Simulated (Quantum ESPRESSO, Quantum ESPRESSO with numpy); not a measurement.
## ZnS: strain of the first free axis against imposed strain, fitted and tested on a withheld row

The database entry behind the starting cell differs from later determinations by our own check (about 0.1 % short), so it need not match the best structure at ambient conditions.

System: ZnS, 1 Zn and 1 S in the cell. From the study “ZnS under biaxial strain, [111] free”.

Method: DFT PBE, scalar-relativistic, plane waves, GBRV ultrasoft pseudopotentials (Quantum ESPRESSO 7.5). Settings shared by all rows: cutoff 45 Ry, 8×8×8 k-mesh. Under compression the gap changes by +19 meV for each per cent of compression (line through 5 points, worst residual 4 meV). Under tension the gap changes by -113 meV for each per cent of tension (line through 5 points, worst residual 1 meV). The strain splits the valence top: the next level lies 86 meV below it at -1 % and 76 meV below it at +1 %. Without spin–orbit coupling, spacings that are not well above its splitting, and the hole masses, are not those of the real crystal. Semilocal functionals usually give gaps that are too small, and light masses that are too light along with them.

In-plane strain imposed, axis [111] free.

Computed values, one withheld:

```csv
imposed strain,strain of the first free axis
-0.02,0.01218
-0.015,0.00903
-0.01,0.00592
-0.005,0.00283
0,-0.00018
0.005,-0.00316
0.01,?
0.015,-0.00903
0.02,-0.01193
```

Q: Choose a law, fit it, and give the withheld strain of the first free axis (imposed strain = 0.01).

**Law.** Within linear elasticity a free axis answers in proportion to the imposed strain x; a constant takes up the residual stress of the start and a quadratic term the anharmonic part. In symbols, η = c0 + c1 x + c2 x².

**Fit.** Least squares on 8 rows gives c0 = -1.8077e-4, c1 = -0.602346 and c2 = 0.773384.

```csv
imposed strain,computed,fit,computed − fit
-0.02,0.01218,0.012176,0.000004
-0.015,0.00903,0.009028,0.000002
-0.01,0.00592,0.005920,0.000000
-0.005,0.00283,0.002850,-0.000020
0,-0.00018,-0.000181,0.000001
0.005,-0.00316,-0.003173,0.000013
0.015,-0.00903,-0.009042,0.000012
0.02,-0.01193,-0.011918,-0.000012
```

The ratio is c1 = -0.602.

**Prediction.** At imposed strain = 0.01 the law predicts -0.006127. The computed value is -0.00612, within one unit of its last digit of the prediction. The row lies between fitted rows, so this is an interpolation. The miss is of the size of the rounding of the printed values.

Measured cost of this study's runs, whether or not they are used above (Quantum ESPRESSO's pw.x, PBE, ZnS, 2 atoms, cutoff 45 Ry), all on 4 MPI ranks of Arm Neoverse V2, shared host:

| run | k-mesh | dense mesh | runs | wall time |
| --- | --- | --- | --- | --- |
| SCF | 6×6×6 | – | 1 | 2.6 s |
| cell relaxation | 8×8×8 | – | 1 | 17 s |
| SCF | 8×8×8 | – | 2 | 4 to 4.6 s each |
| relaxation of atoms | 8×8×8 | – | 16 | 6.6 to 28 s each |
| states at fixed density | 10×10×10 | 10×10×10 | 1 | 6.5 s |
| bands at fixed density | – | – | 18 | 3.5 to 6.7 s each |
| states at fixed density | 12×12×12 | 12×12×12 | 8 | 9.8 to 11 s each |

Each time is that of one step. Some steps read the files of earlier runs, which need not all be listed here.

[Launcher and loader lines and one remark on files are left out of these logs.]

[Logs are printed without paths, hosts, clocks, repeated set-up lines and the standing remarks that a program may print on its own settings, such as how far it seeks lower states.]

[Hosts, paths, dates, database ids (printed as entryN), source tags and the programs' standing remarks are cut or masked in the printed files.]
